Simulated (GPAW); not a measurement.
## Te: what the settings do to the optical spectrum

How far do the settings move the optical read-outs of Te? The cell comes from an older database entry, whose edges can differ from later determinations, mostly by under a per cent.

Calculated with GPAW 26.7.0; DFT, PBE, plane-wave PAW (GPAW data sets), scalar-relativistic, RPA, optical limit.

The database entry behind the starting cell differs from later determinations by our own check (inner coordinate of an old entry), so it need not match the best structure at ambient conditions.

### Step 1. The structure

It takes space group P3_121 (No. 152, trigonal). The conventional cell has a = 4.454 Å, b = 4.454 Å, c = 5.924 Å, α = 90.00°, β = 90.00°, γ = 120.00°. Nearest to Te lie 2 Te at 2.86 Å.

### Step 2. Ground state

The self-consistent density comes first; it also tells whether there is a gap, which decides the occupations and the need for a Drude term.

This step: DFT, PBE, plane-wave PAW (GPAW data sets), scalar-relativistic, ground state (GPAW 26.7.0).

File gs.py:

```python
from ase import Atoms
from ase.dft.bandgap import bandgap
from gpaw import GPAW, PW, FermiDirac

atoms = Atoms(['Te', 'Te', 'Te'],
              cell=[[4.454000000026, 0.000000000000, 0.000000000000],
                    [-2.227000000013, 3.857277148478, 0.000000000000],
                    [0.000000000000, 0.000000000000, 5.924000000000]],
              scaled_positions=[[0.731000000000, 0.731000000000, 0.000000000000],
                                [0.000000000000, 0.269000000000, 0.666666666667],
                                [0.269000000000, 0.000000000000, 0.333333333333]],
              pbc=[True, True, True])
atoms.calc = GPAW(mode=PW(500), xc='PBE', kpts={'size': (6, 6, 4), 'gamma': True},
                  occupations=FermiDirac(0.05), maxiter=150, txt='gs.txt')
print('energy (eV)', atoms.get_potential_energy())
print('Fermi level (eV)', atoms.calc.get_fermi_level())
print('valence electrons', atoms.calc.get_number_of_electrons())
print('gap (eV)', bandgap(atoms.calc, output=None)[0])
print('direct gap (eV)', bandgap(atoms.calc, direct=True, output=None)[0])
atoms.calc.write('gs.gpw')
```

On the command line:

```bash
$ OMP_NUM_THREADS=1 python gs.py
```

Numbers of over 12 decimals in the logs are rounded to 6 here.

The program printed:

```text
__  _  _
 | _ |_)|_||  |
 |__||  | ||/\| - 26.7.0

Versions:
  Python: 3.12.14
  ASE:    3.29.0
  Numpy:  2.5.5
  Scipy:  1.18.1
  Libxc:  7.0.0

Input parameters:
  mode=PW(ecut=500.0),
  kpts=MonkhorstPack(size=(6, 6, 4), gamma=True),
  maxiter=150,
  occupations=Occupations(name='fermi-dirac', width=0.05, fixmagmom=False),
  xc=XC(name='PBE')

Diagonalizing LCAO Hamiltonian
Converting LCAO to pw mode

        Te

[...]
|          1 |        -4.571 |     2.000 |
|          2 |        -4.571 |     2.000 |
[...]
|         10 |         6.732 |     0.000 |
|         11 |         7.330 |     0.000 |

Gap: 0.170 eV
Transition (v -> c):
  (s=0, k=32, n=8, [0.33, 0.33, 0.50]) -> (s=0, k=32, n=9, [0.33, 0.33, 0.50])
No difference between direct/indirect transitions

--- standard output ---
energy (eV) -9.602798
Fermi level (eV) 5.833693
valence electrons 18.0
gap (eV) 0.169604
direct gap (eV) 0.169604
[key lines of the parts left out:]
Converged in 8 steps
Free energy:      -9.603661
dipole moment: (-9.519989, -16.489105, -25.323979)  # |e|*Ang
```

The job ended after 22 s (1 thread of Arm Neoverse V1, shared host; peak memory 0.18 GiB).

Read-outs, printed or worked out from the files:

```
energy                 : -9.603 eV
Fermi energy           : 5.834 eV
gap on the k-mesh      : 0.1696 eV
direct gap on the mesh : 0.1696 eV
electrons              : 18
```

There is a gap, 0.17 eV on this mesh (points off the mesh can give less), so no carriers' term is needed.

### Step 3. Bands for the response

The response needs many more empty bands than the density does.

This step: DFT, PBE, plane-wave PAW (GPAW data sets), scalar-relativistic, bands at fixed density (GPAW 26.7.0).

File nscf.py:

```python
from ase.dft.bandgap import bandgap
from gpaw import GPAW, FermiDirac

calc = GPAW('gs.gpw').fixed_density(kpts={'size': (12, 12, 7), 'gamma': True}, nbands=63, convergence={'bands': 57},
                                    occupations=FermiDirac(0.001), txt='nscf.txt')
print('gap (eV)', bandgap(calc, output=None)[0])
print('direct gap (eV)', bandgap(calc, direct=True, output=None)[0])
print('top band over the Fermi level (eV)', min(calc.get_eigenvalues(kpt=k)[56] for k in range(len(calc.get_ibz_k_points()))) - calc.get_fermi_level())
calc.write('full.gpw', mode='all')
```

On the command line:

```bash
$ OMP_NUM_THREADS=1 python nscf.py
```

The program printed:

```text
Diagonalizing LCAO Hamiltonian
Converting LCAO to pw mode
convergence criteria:
- Maximum integral of absolute [eigenst]ate change: 4e-08 eV^2 / valence electron
maximum number of iterations: 150

SCF iterations
|iter     |      energy | eigst |  dens |
|iter:   1||             | +3.92 |       |
|iter:   2||             | +2.66 |       |
|iter:   3||             | +1.66 |       |
[...]
|iter:  15||             | -7.04 |       |
|iter:  16||             | -7.31 |       |
|iter:  17||             | -7.54c|       |
SCF steps: 17
  __  _  _
 | _ |_)|_||  |
 |__||  | ||/\| - 26.7.0

Versions:
  Python: 3.12.14
  ASE:    3.29.0
  Numpy:  2.5.5
  Scipy:  1.18.1
  Libxc:  7.0.0

Input parameters:
  mode=PW(ecut=500.0),
  convergence={'bands': 57},
  gpts=array([24, 24, 32]),
  kpts=MonkhorstPack(size=(12, 12, 7), gamma=True),
  maxiter=150,
  nbands=63,
  occupations=Occupations(name='fermi-dirac', width=0.001, fixmagmom=False),
  parallel={},
  xc=XC(name='PBE')

--- standard output ---
gap (eV) 0.495653
direct gap (eV) 0.502729
top band over the Fermi level (eV) 27.667341
```

It took 22 min on 1 thread; peak memory 1 GiB.

This step gave:

| Item | Value |
| --- | --- |
| gap on the k-mesh | 0.4957 eV |
| direct gap on the mesh | 0.5027 eV |

### Step 4. Dielectric function, RPA

Transitions between filled and empty bands, summed over the zone, give the optical response, so mesh, band count and broadening shape it.

The induced potential is part of this response.

This step: DFT, PBE, plane-wave PAW (GPAW data sets), scalar-relativistic, RPA, optical limit (GPAW 26.7.0).

File df.py:

```python
from gpaw.response.df import DielectricFunction

df = DielectricFunction('full.gpw', frequencies={'type': 'nonlinear', 'domega0': 0.03, 'omega2': 8},
                        ecut=80,
                        eta=0.15,
                        nbands=57,
                        txt='df.txt')
for direction in ['x', 'z']:
    df.get_dielectric_function(xc='RPA', direction=direction, filename=f'df_{direction}.csv')
```

On the command line:

```bash
$ OMP_NUM_THREADS=1 python df.py
```

The program printed:

```text
Using integrator: PointIntegrator
NonLinearFrequencyDescriptor(from 0.000 to 43.235 eV, 446 points)
Nonperiodic BCs:  [False False False]
Using integrator: PointIntegrator
NonLinearFrequencyDescriptor(from 0.000 to 43.235 eV, 446 points)
Nonperiodic BCs:  [False False False]

Calculating chi0 body with:
    Ground state adapter containing:
    Number of spins: 1
    Number of kpoints: 1008
    Number of irreducible kpoints: 277
    Number of completely occupied states: 9
    Number of partially occupied states: 9

    Linear response parametrization:
    q_c: [0.0, 0.0, 0.0]
[...]
Calculating chi0 optical extensions with:
    Ground state adapter containing:
    Number of spins: 1
    Number of kpoints: 1008
    Number of irreducible kpoints: 277
    Number of completely occupied states: 9
    Number of partially occupied states: 9

    Linear response parametrization:
    Number of frequency points: 446
    Planewave cutoff: 80.0
    Number of bands: 57
    Number of planewaves: 183
    Broadening (eta): 0.15
Integrating chi0 head and wings.

Symmetries of q_c:
    Direct symmetries (Uq -> q): 2
    Indirect symmetries (TUq -> q): 2
In total 4 allowed symmetries.

277 groups of equivalent kpoints. 72.519841% reduction.

Integral kind: spectral function wings
```

The job ended after 2 min (1 thread; peak memory 0.91 GiB).

Read-outs, printed or worked out from the files:

```
electronic dielectric constant ε∞, mean over x, y and z (by symmetry where fewer were run) : 43.09
```

Sum at mesh points, not converged in k; values under the direct gap are tails of Lorentzian lines. Im ε against photon energy; read off at these points:

```
photon energy (eV)  E ∥ x  E ∥ z
              0.00      0      0
              0.50   14.9   12.4
              1.00   18.6   57.0
              1.50   41.9   70.5
              1.66   51.9   65.0
              2.00   33.8   41.7
              2.50   17.0   20.0
              3.00   7.75   9.13
              3.50   4.73   6.19
              4.00   2.95   4.43
              4.50   2.70   3.82
              5.00   2.20   3.43
              5.50   2.01   3.27
              6.00   2.24   3.06
              6.50   2.94   3.27
              7.00   4.28   3.29
              7.50   4.58   2.31
              8.00   4.33   2.47
              8.50   3.98   2.29
              9.00   2.95   1.88
              9.50   2.53   1.56
             10.00   2.01   1.35
             10.50   1.64   1.07
             11.00   1.34  0.972
             11.50   1.20  0.909
             12.00   1.01  0.748
             12.50  0.882  0.623
             13.00  0.780  0.557
             13.50  0.697  0.518
             14.00  0.703  0.530
             14.50  0.713  0.521
             15.00  0.870  0.639
             15.50  0.826  0.785
             16.00  0.737  0.675
             16.50  0.672  0.601
             17.00  0.571  0.473
             17.50  0.490  0.418
             18.00  0.441  0.357
             18.50  0.376  0.309
             19.00  0.322  0.271
             19.50  0.313  0.256
```

The Im ε (E ∥ x) has its highest peak at 1.66 eV. 

### Step 5. Another setting tried

In this try the input is made faulty on purpose, to show what that does.

df.py: that of step 4 with these lines changed.

```diff
@@ -5,5 +5,5 @@
                         eta=0.15,
-                        nbands=57,
+                        nbands=10,
                         txt='df.txt')
-for direction in ['x', 'z']:
+for direction in ['x']:
     df.get_dielectric_function(xc='RPA', direction=direction, filename=f'df_{direction}.csv')
```

On the command line:

```bash
$ OMP_NUM_THREADS=1 python df.py
```

The program printed:

```text
Using integrator: PointIntegrator
NonLinearFrequencyDescriptor(from 0.000 to 16.541 eV, 298 points)
Nonperiodic BCs:  [False False False]
Using integrator: PointIntegrator
NonLinearFrequencyDescriptor(from 0.000 to 16.541 eV, 298 points)
Nonperiodic BCs:  [False False False]

Calculating chi0 body with:
    Ground state adapter containing:
    Number of spins: 1
    Number of kpoints: 1008
    Number of irreducible kpoints: 277
    Number of completely occupied states: 9
    Number of partially occupied states: 9

    Linear response parametrization:
    q_c: [0.0, 0.0, 0.0]
    Number of frequency points: 298
    Planewave cutoff: 80.0
    Number of bands: 10
    Number of planewaves: 183
    Broadening (eta): 0.15

Integrating chi0 body.

Symmetries of q_c:
    Direct symmetries (Uq -> q): 2
    Indirect symmetries (TUq -> q): 2
In total 4 allowed symmetries.

277 groups of equivalent kpoints. 72.519841% reduction.

Integral kind: spectral function

Calculating chi0 optical extensions with:
    Ground state adapter containing:
    Number of spins: 1
    Number of kpoints: 1008
    Number of irreducible kpoints: 277
    Number of completely occupied states: 9
    Number of partially occupied states: 9

    Linear response parametrization:
    Number of frequency points: 298
    Planewave cutoff: 80.0
    Number of bands: 10
    Number of planewaves: 183
    Broadening (eta): 0.15
Integrating chi0 head and wings.

Symmetries of q_c:
    Direct symmetries (Uq -> q): 2
    Indirect symmetries (TUq -> q): 2
In total 4 allowed symmetries.

277 groups of equivalent kpoints. 72.519841% reduction.

Integral kind: spectral function wings
```

Elapsed: 20 s, on 1 thread; peak memory 0.68 GiB.

The run finished. A setting was moved off its sound value on purpose, so it serves as a test and not as the result.

The fault put into the input: too few bands in the response.

The cure is to go back to the base run's input.

ε∞ along x goes from 37.0 to 29.0, at about the same cost with the bands' step included (this step alone took 20 s, against 2 min).

The runs together. Table of Im ε by photon energy; read off at these points:

```
photon energy (eV)  sound run  this run
              0.00          0         0
              0.50       14.9      14.1
              1.00       18.6      16.9
              1.50       41.9      35.2
              1.66       51.9      43.4
              2.00       33.8      24.3
              2.50       17.0      8.54
              3.00       7.75      2.67
              3.50       4.73      1.67
              4.00       2.95      1.10
              4.50       2.70      1.09
              5.00       2.20     0.793
              5.50       2.01     0.578
              6.00       2.24     0.415
              6.50       2.94     0.394
              7.00       4.28     0.336
              7.50       4.58     0.107
              8.00       4.33    0.0566
              8.50       3.98    0.0425
              9.00       2.95    0.0380
              9.50       2.53    0.0361
             10.00       2.01    0.0370
             10.50       1.64    0.0455
             11.00       1.34    0.0526
             11.50       1.20    0.0417
             12.00       1.01    0.0532
             12.50      0.882    0.0623
             13.00      0.780    0.0648
             13.50      0.697    0.0885
             14.00      0.703     0.132
             14.50      0.713     0.162
             15.00      0.870    0.0342
             15.50      0.826    0.0126
             16.00      0.737   0.00832
             16.50      0.672   0.00649
             17.00      0.571         -
             17.50      0.490         -
             18.00      0.441         -
             18.50      0.376         -
             19.00      0.322         -
             19.50      0.313         -
```

### Step 6. Fewer bands

Transitions reach only as high as the empty bands summed, and the bands left out also lower the static response.

df.py: that of step 5 with these lines changed.

```diff
@@ -5,3 +5,3 @@
                         eta=0.15,
-                        nbands=10,
+                        nbands=25,
                         txt='df.txt')
```

On the command line:

```bash
$ OMP_NUM_THREADS=1 python df.py
```

The program printed:

```text
Using integrator: PointIntegrator
NonLinearFrequencyDescriptor(from 0.000 to 29.107 eV, 388 points)
Nonperiodic BCs:  [False False False]
Using integrator: PointIntegrator
NonLinearFrequencyDescriptor(from 0.000 to 29.107 eV, 388 points)
Nonperiodic BCs:  [False False False]

Calculating chi0 body with:
    Ground state adapter containing:
    Number of spins: 1
    Number of kpoints: 1008
    Number of irreducible kpoints: 277
    Number of completely occupied states: 9
    Number of partially occupied states: 9

    Linear response parametrization:
    q_c: [0.0, 0.0, 0.0]
[...]
Calculating chi0 optical extensions with:
    Ground state adapter containing:
    Number of spins: 1
    Number of kpoints: 1008
    Number of irreducible kpoints: 277
    Number of completely occupied states: 9
    Number of partially occupied states: 9

    Linear response parametrization:
    Number of frequency points: 388
    Planewave cutoff: 80.0
    Number of bands: 25
    Number of planewaves: 183
    Broadening (eta): 0.15
Integrating chi0 head and wings.

Symmetries of q_c:
    Direct symmetries (Uq -> q): 2
    Indirect symmetries (TUq -> q): 2
In total 4 allowed symmetries.

277 groups of equivalent kpoints. 72.519841% reduction.

Integral kind: spectral function wings
```

Run time: 56 s. Hardware: 1 thread; peak memory 0.82 GiB.

Numbers from this step:

| Item | Value |
| --- | --- |
| electronic dielectric constant ε∞ along x | 36.74 |

(Part 1 of 2 ends here.)

[Machine, clock and banner lines and Python warnings are left out of the logs.]

[Logs are printed without paths, hosts, clocks, repeated set-up lines and the standing remarks that a program may print on its own settings, such as how far it seeks lower states.]

[Hosts, paths, dates, database ids (printed as entryN), source tags and the programs' standing remarks are cut or masked in the printed files.]
